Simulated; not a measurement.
## Al (Fm-3m, 1 atom in the cell): phonon inputs changed

Which inputs matter for the phonons of Al (Fm-3m, 1 atom in the cell), and which break the run?

Method: DFT LDA, scalar-relativistic, plane waves, norm-conserving pseudopotentials.

**1. Starting point**

Symmetry: Fm-3m, No. 225, cubic system. The conventional cell has a = 3.978 Å, b = 3.978 Å, c = 3.978 Å, α = 90.00°, β = 90.00°, γ = 90.00°. Nearest to Al lie 12 Al at 2.81 Å.

**2. Phonons on a q mesh**

The cell comes from relaxations at this level that are not shown. Stability and thermal properties need the whole zone. Linear response on a 4×4×4 q mesh gives force constants as far as a supercell of that size would.

input.yaml reads:

```yaml
crystal:
  lattice:
    - [0.0, 1.9888943898, 1.9888943898]
    - [1.9888943898, 0.0, 1.9888943898]
    - [1.9888943898, 1.9888943898, 0.0]
  atoms:
    - { symbol: Al, position: [0.0, 0.0, 0.0] }
kpoints:
  mp_grid: { grid: [20, 20, 20] }
hamiltonian:
  xc: lda
  pseudopotentials: { kind: nc }
scf:
  occupations: { method: methfessel_paxton, width: 0.2 }
output:
  eigenvalues: true
phonons:
  method: dfpt
  qmesh: [4, 4, 4]
  temperatures: { t_max: 1000, t_step: 50 }
  qpath:
    path:
      - [[0.0, 0.0, 0.0], [0.5, 0.0, 0.5], [0.625, 0.25, 0.625]]
      - [[0.375, 0.375, 0.75], [0.0, 0.0, 0.0], [0.5, 0.5, 0.5], [0.5, 0.25, 0.75], [0.5, 0.0, 0.5]]
    npoints: 10
```

Started as:

```console
$ dft run input.yaml --threads 4 --pin off --max-ram 10240MiB --backend cpu --events-out ev --progress --plain --runs-dir out
```

Log:

```text
Engine: dft, aarch64-unknown-linux-gnu
Pseudopotentials: kind: nc
Pseudopotential: Al, nc, valence charge 3, recommended cutoff 598.650497 eV (normal), Al.nc.paw (PseudoDojo's, or run here from an input of PseudoDojo's: the run reads no file of this project's for it)
Functional definition: SPW92
  exchange = slater_x
  correlation = pw_c
Crystal: 1 atoms, lattice volume = 15.735 Å³
Basis set: ecut = 598.650497 eV, 531 PW (Γ), exchange–correlation on 48×48×48 points (8 copies of the dense FFT grid, shifted against one another)
Bands: 6, of which v1, the nominal top of the filled ones, is band 2 counted from 1 (1 counted from 0)
Symmetry: 48 space group operations
k-points: 256 of 8000
Non-local potential: Al, projectors of the file, l = 0: 2, l = 1: 2, l = 2: 2
Initial density: superposition of atomic densities (chi_scale 0.1, normalization cell)
Initial wavefunctions: pseudopotential atomic-orbital guess
Functional: x = slater, c = lda
SCF iter   1: F=—  HF=-64.330390 eV  |F-HF|=—  |Δ(HF+E_count)|=         —  Δρ=2.22e-2  dr2=7.44e-2  ethr=3.10e-3  ⟨swp⟩=5.4  Hψ=14618  notcnv=0
preconditioner: auto → none  [metal: Δε(μ)=0.020 eV  Ē_g=13.589 eV  σ=0.200 eV  W_gap=0.08  n_scr=0 (ndim 8)  ℏωp=16.2 eV  f_vac=0.000  D(μ)=0.43/eV (n_scr^D=0)]
SCF iter   2: F=—  HF=-64.309847 eV  |F-HF|=—  |Δ(HF+E_count)|=   2.05e-2  S|Δr|=    0.00e0  Δρ=1.04e-2  dr2=1.62e-2  ethr=2.48e-3  ⟨swp⟩=1.0  Hψ=3584  notcnv=0
SCF iter   3: F=—  HF=-64.304275 eV  |F-HF|=—  |Δ(HF+E_count)|=   5.57e-3  S|Δr|=    0.00e0  Δρ=2.17e-4  dr2=7.18e-6  ethr=5.41e-4  ⟨swp⟩=1.0  Hψ=1430  notcnv=0
SCF iter   4: F=—  HF=-64.304288 eV  |F-HF|=—  |Δ(HF+E_count)|=   1.29e-5  S|Δr|=    0.00e0  Δρ=2.44e-5  dr2=3.15e-8  ethr=2.39e-7  ⟨swp⟩=2.7  Hψ=2052  notcnv=0
SCF iter   5: F=—  HF=-64.304288 eV  |F-HF|=—  |Δ(HF+E_count)|=   1.29e-7  S|Δr|=    0.00e0  Δρ=4.89e-6  dr2=1.01e-9  ethr=1.05e-9  ⟨swp⟩=1.6  Hψ=1596  notcnv=0  defer=2
SCF iter   6: F=-64.304288 eV  HF=-64.304288 eV  |F-HF|=1.99e-13  |Δ(HF+E_count)|=  6.01e-10  S|Δr|=    0.00e0  Δρ=9.33e-8  dr2=1.23e-12  ethr=1.00e-12  ⟨swp⟩=7.5  Hψ=9451  notcnv=0
SCF 1 converged in 6 iterations: F = -64.304288 eV  dr2 = 1.23e-12
NSCF: frozen V_eff on 256 k-points
WARN: eigensolver did not converge in 20 slots of this pass, the one above among them; of largest residual over every band (k=174): 1 band(s) unlocked (lowest unlocked band 5, counted from 0; max residual 5.08e-2 eV among the unlocked bands, 5.08e-2 eV over every band); of lowest unlocked band (k=1): band 5
NSCF: frozen V_eff on 641 k-points
DFPT response loops at q = (0, 0, 0) (fractional): preconditioner auto → Kerker (q_TF=auto, 2.070 Å⁻¹) (partly filled bands, converged f_vac=0.000); β = 1.00, the filter's whole step (`scf.mixing.beta` (0.50) is not read by the response loops under this deck's `scf.mixing.preconditioner`; to damp them name `kerker` or `kerker_dos`, under which they read `scf.mixing.beta`, and type it under 1.00, their step now; both keys bind the ground state too); Broyden in place of MSR1
NSCF: frozen V_eff on 8400 k-points
DFPT response loops at q = (0, 0, 0.25) (fractional): mixed as the last ones told, above
NSCF: frozen V_eff on 4224 k-points
DFPT response loops at q = (0, 0, -0.5) (fractional): mixed as the last ones told, above
NSCF: frozen V_eff on 4420 k-points
DFPT response loops at q = (0, 0.25, 0.25) (fractional): mixed as the last ones told, above
NSCF: frozen V_eff on 16000 k-points
DFPT response loops at q = (0, 0.25, -0.5) (fractional): mixed as the last ones told, above
NSCF: frozen V_eff on 8400 k-points
DFPT response loops at q = (0, 0.25, -0.25) (fractional): mixed as the last ones told, above
NSCF: frozen V_eff on 2332 k-points
DFPT response loops at q = (0, -0.5, -0.5) (fractional): mixed as the last ones told, above
NSCF: frozen V_eff on 4420 k-points
DFPT response loops at q = (0.25, -0.5, -0.25) (fractional): mixed as the last ones told, above
SCF converged after 6 iterations
Stability not checked: this state was not tested for a lower state beside it, because cold or Methfessel-Paxton smearing, or corrected tetrahedra, fill the levels in a way that the test cannot read (fill_not_monotonic; see scf.lower_state_search)
Free energy (F): -64.304288 eV
Harris-Foulkes:  -64.304288 eV  (|F-HF|=1.99e-13)
Internal energy: -64.303932 eV  (E = F + TS)
E sigma→0 (E₀):  -64.304199 eV
Entropy (-TS):   -0.000356 eV (-0.356 meV/atom)
Fermi energy:    8.258902 eV
--- Per-component energies (eV) ---
  E_band       = 10.994367
  E_kinetic    = 24.068851
  E_local      = 5.166656  (includes V_loc(G=0)·N_el)
  E_nonlocal   = 11.651820
  E_hartree    = 0.100596
  E_xc         = -30.604191
  E_vxc        = -30.094151  (∫ρ·V_xc dr)
  E_ewald      = -74.687663
  E_smearing   = -0.000356  (= −TS)
  E_closure    = -0.000000  (closes the sum)
  Σ components = -64.304288   (vs F -64.304288, Δ=0.00e0)
--- Band table (eV; the first three rows and the last of 256) ---
  k-point 0: bands = ["-3.2285", "21.0452", "21.0452", "21.0452", "22.6776", "22.6776"]
  k-point 1: bands = ["-3.1586", "19.7504", "20.7951", "20.7951", "23.0352", "23.0352"]
  k-point 2: bands = ["-2.9489", "17.7408", "20.3438", "20.3438", "23.3645", "23.7908"]
  k-point 255: bands = ["7.3205", "7.3205", "8.3409", "9.4537", "24.3764", "24.3764"]
--- Phonons (Γ-DFPT): 1 representative perturbation + reference (Σ response iterations 2) ---
  ASR residual: 2.345e-5 → 0.000e0 eV/Å²; symmetrization residual: 1.016e-20 eV/Å²
  ASR residual per site (eV/Å²): 2.35e-5
  Γ frequencies (cm⁻¹): 0.00 0.00 0.00
--- Phonons (arbitrary-q DFPT): 8 irreducible q on the 4×4×4 mesh ---
  q = [0.0000, 0.0000, 0.0000] (star 1, of the zone-centre solve; hermiticity 1.73e-26, symmetrization 8.67e-16): -0.00 -0.00 0.00
  q = [0.0000, 0.0000, 0.2500] (star 8, 1 solved perturbation on 4200 of 8000 k-point pairs; hermiticity 1.32e-15, symmetrization 8.38e-15, the responses' own estimated error 5.6e-5 eV/Å²): 114.44 114.44 235.68
  q = [0.0000, 0.0000, -0.5000] (star 4, 1 solved perturbation on 2112 of 8000 k-point pairs; hermiticity 7.93e-11, symmetrization 3.96e-11, the responses' own estimated error 6.8e-5 eV/Å²): 142.90 142.90 331.79
  q = [0.0000, 0.2500, 0.2500] (star 6, 2 solved perturbations in 3420 linear systems a pass and spin channel, the states on 2210 of 8000 k-point pairs; hermiticity 3.38e-16, symmetrization 1.96e-15, the responses' own estimated error 6.2e-5 eV/Å²): 141.85 141.85 243.69
  q = [0.0000, 0.2500, -0.5000] (star 24, 2 solved perturbations in 12200 linear systems a pass and spin channel, the states on 8000 of 8000 k-point pairs; hermiticity 5.36e-8, symmetrization 8.54e-10, the responses' own estimated error 9.3e-5 eV/Å²): 177.24 224.65 298.51
  q = [0.0000, 0.2500, -0.2500] (star 12, 2 solved perturbations in 6410 linear systems a pass and spin channel, the states on 4200 of 8000 k-point pairs; hermiticity 1.54e-15, symmetrization 1.02e-15, the responses' own estimated error 9.0e-5 eV/Å²): 159.83 221.37 282.91
  q = [0.0000, -0.5000, -0.5000] (star 3, 2 solved perturbations in 1807 linear systems a pass and spin channel, the states on 1166 of 8000 k-point pairs; hermiticity 1.03e-10, symmetrization 1.38e-10, the responses' own estimated error 1.0e-4 eV/Å²): 199.11 199.11 330.49
  q = [0.2500, -0.5000, -0.2500] (star 6, 2 solved perturbations in 3326 linear systems a pass and spin channel, the states on 2210 of 8000 k-point pairs; hermiticity 2.80e-9, symmetrization 1.40e-9, the responses' own estimated error 1.2e-4 eV/Å²): 223.42 273.96 273.96
  sum rule: each row above includes the acoustic sum rule's correction from the zone centre's row sums; it moved no ω² by more than (0.49 cm⁻¹)²
  mesh force constants: q→R imaginary residual 0.00e0; ASR residual 2.345e-5 → 0.000e0 eV/Å²; symmetrization residual 2.665e-15 eV/Å²
  interpolated dispersion: 62 rows × 3 modes
  density of states and harmonic sums: on the 28×28×28 q-mesh, interpolated from the force constants of a 4×4×4 supercell (no non-analytic term)
  largest difference from the sums on the solved wave vectors: F 9.36e-3 eV, S 1.34e-5 and C_V 4.03e-6 eV/K
  zero-point energy: 0.039843 eV/cell   skipped modes (ω ≤ 0): 3   left out of the sums: 4.56e-5 of the cell's modes: C_V's classical limit lies that fraction below 3 k_B per atom; for a crystal, a wire or a layer, F and S can be off by more, and a phonons.interpolated_qmesh denser along its periods is the remedy for the sampling
```

Elapsed: 41 s, on 4 threads of Arm Neoverse V2, shared host; peak memory 3.4 GiB.

The column dr2 measures how far the density is from self-consistency, as an energy; F and HF (Harris–Foulkes) agree once it is small.

Numbers from this step:

```
volume per atom                                         : 15.73 Å³
gap on the k-mesh                                       : 0 eV
sum-rule residual before enforcement                    : 2.35e-5 eV/Å²
lowest frequency on the path                            : 0 cm⁻¹
highest frequency on the path or at a solved wavevector : 331.8 cm⁻¹
mean frequency                                          : 214.3 cm⁻¹
Debye temperature (second moment)                       : 415 K
logarithmic mean frequency                              : 203.9 cm⁻¹
lowest mode on the q mesh (acoustic modes at Γ apart)   : 114.4 cm⁻¹
zero-point energy per atom                              : 39.84 meV
heat capacity at 300 K                                  : 22.72 J/(mol atoms K)
vibrational entropy at 300 K                            : 26.66 J/(mol atoms K)
```

Frequencies (cm⁻¹) solved at each irreducible wavevector; negative means imaginary. Frequencies by wavevector, by row:

```
q in reciprocal lattice units  star  mode 1  mode 2  mode 3
                        0 0 0     1       0       0       0
                     0 0 0.25     8   114.4   114.4   235.7
                     0 0 -0.5     4   142.9   142.9   331.8
                  0 0.25 0.25     6   141.8   141.8   243.7
                  0 0.25 -0.5    24   177.2   224.7   298.5
                 0 0.25 -0.25    12   159.8   221.4   282.9
                  0 -0.5 -0.5     3   199.1   199.1   330.5
              0.25 -0.5 -0.25     6   223.4     274     274
```

Symmetry leaves 8 wavevectors to solve. The lowest mode among them, the acoustic zeros apart, lies at q = (0, 0, 0.25) and is real, 114 cm⁻¹.

**3. Test: fixed occupations**

The change under test: fixed occupations. Fixed occupations suit insulators. Against the base run the input also has a 2×2×2 q mesh and a cap on SCF iterations.

input.yaml, as its differences from that of step 2:

```diff
@@ -13,3 +13,4 @@
 scf:
-  occupations: { method: methfessel_paxton, width: 0.2 }
+  occupations: { method: fixed }
+  max_iter: 70
 output:
@@ -18,3 +19,3 @@
   method: dfpt
-  qmesh: [4, 4, 4]
+  qmesh: [2, 2, 2]
   temperatures: { t_max: 1000, t_step: 50 }
```

Log:

```text
Error: inconsistent input (scf.occupations.method, magnetization): a σ = 0 step fill (method: fixed, or a smearing width below the step floor) cannot realise an odd electron count (3) without a locked total moment — the per-k integer fill puts the same N_el/2 bands in each spin channel; set magnetization.spin_polarized: true with magnetization.spin_locking.lock_magnetization: hard and an odd magnetization.initial_magnetization (the unpaired electron then fills one channel), or use a smearing method with a finite width, such as fermi_dirac
```

Wall time 0.03 s (4 threads); peak memory 0.069 GiB.

The input was rejected at the start.

The program's message: “Error: inconsistent input (scf.occupations.method, magnetization): a σ = 0 step fill (method: fixed, or a smearing width below the step floor) cannot realise an odd electron count (3) without a locked …”

The fault put into the input: fixed occupations on a metal.

**4. Test: response accuracy high**

The change under test: response accuracy high. The key sets when the response loops end. Against the base run the input also has a 2×2×2 q mesh.

input.yaml, as its differences from that of step 3:

```diff
@@ -13,4 +13,3 @@
 scf:
-  occupations: { method: fixed }
-  max_iter: 70
+  occupations: { method: methfessel_paxton, width: 0.2 }
 output:
@@ -26 +25,2 @@
     npoints: 10
+  response_accuracy: high
```

Log:

```text
[...]
Crystal: 1 atoms, lattice volume = 15.735 Å³
Basis set: ecut = 598.650497 eV, 531 PW (Γ), exchange–correlation on 48×48×48 points (8 copies of the dense FFT grid, shifted against one another)
Bands: 6, of which v1, the nominal top of the filled ones, is band 2 counted from 1 (1 counted from 0)
Symmetry: 48 space group operations
k-points: 256 of 8000
[...]
SCF iter   1: F=—  HF=-64.330390 eV  |F-HF|=—  |Δ(HF+E_count)|=         —  Δρ=2.22e-2  dr2=7.44e-2  ethr=3.10e-3  ⟨swp⟩=5.4  Hψ=14618  notcnv=0
[...]
SCF iter   6: F=-64.304288 eV  HF=-64.304288 eV  |F-HF|=1.99e-13  |Δ(HF+E_count)|=  6.01e-10  S|Δr|=    0.00e0  Δρ=9.33e-8  dr2=1.23e-12  ethr=1.00e-12  ⟨swp⟩=7.5  Hψ=9451  notcnv=0
SCF 1 converged in 6 iterations: F = -64.304288 eV  dr2 = 1.23e-12
NSCF: frozen V_eff on 256 k-points
[...]
SCF converged after 6 iterations
[...]
Free energy (F): -64.304288 eV
[...]
Internal energy: -64.303932 eV  (E = F + TS)
E sigma→0 (E₀):  -64.304199 eV
Entropy (-TS):   -0.000356 eV (-0.356 meV/atom)
Fermi energy:    8.258902 eV
[...]
--- Band table (eV; the first three rows and the last of 256) ---
[...]
ASR residual: 2.290e-5 → 0.000e0 eV/Å²; symmetrization residual: 1.016e-20 eV/Å²
  ASR residual per site (eV/Å²): 2.29e-5
  Γ frequencies (cm⁻¹): 0.00 0.00 0.00
--- Phonons (arbitrary-q DFPT): 3 irreducible q on the 2×2×2 mesh ---
[...]
interpolated dispersion: 62 rows × 3 modes
[...]
```

Run time: 8.2 s. Hardware: 4 threads; peak memory 1.2 GiB; 30 s of CPU time.

This step gave:

```
sum-rule residual before enforcement                  : 2.29e-5 eV/Å²
mean frequency                                        : 210.1 cm⁻¹
lowest mode on the q mesh (acoustic modes at Γ apart) : 142.9 cm⁻¹
```

Frequencies (cm⁻¹) solved at each irreducible wavevector; negative means imaginary. Frequencies by wavevector, by row:

```
q in reciprocal lattice units  star  mode 1  mode 2  mode 3
                        0 0 0     1       0       0       0
                     0 0 -0.5     4   142.9   142.9   331.8
                  0 -0.5 -0.5     3   199.1   199.1   330.5
```

With response accuracy high the modes at the wavevectors that both meshes hold move by less than 0.1 cm⁻¹.

(Continued in part 2 of 2.)

[Logs are printed without paths, hosts, clocks, repeated set-up lines and the standing remarks that a program may print on its own settings, such as how far it seeks lower states.]

[Hosts, paths, dates, database ids (printed as entryN), source tags and the programs' standing remarks are cut or masked in the printed files.]
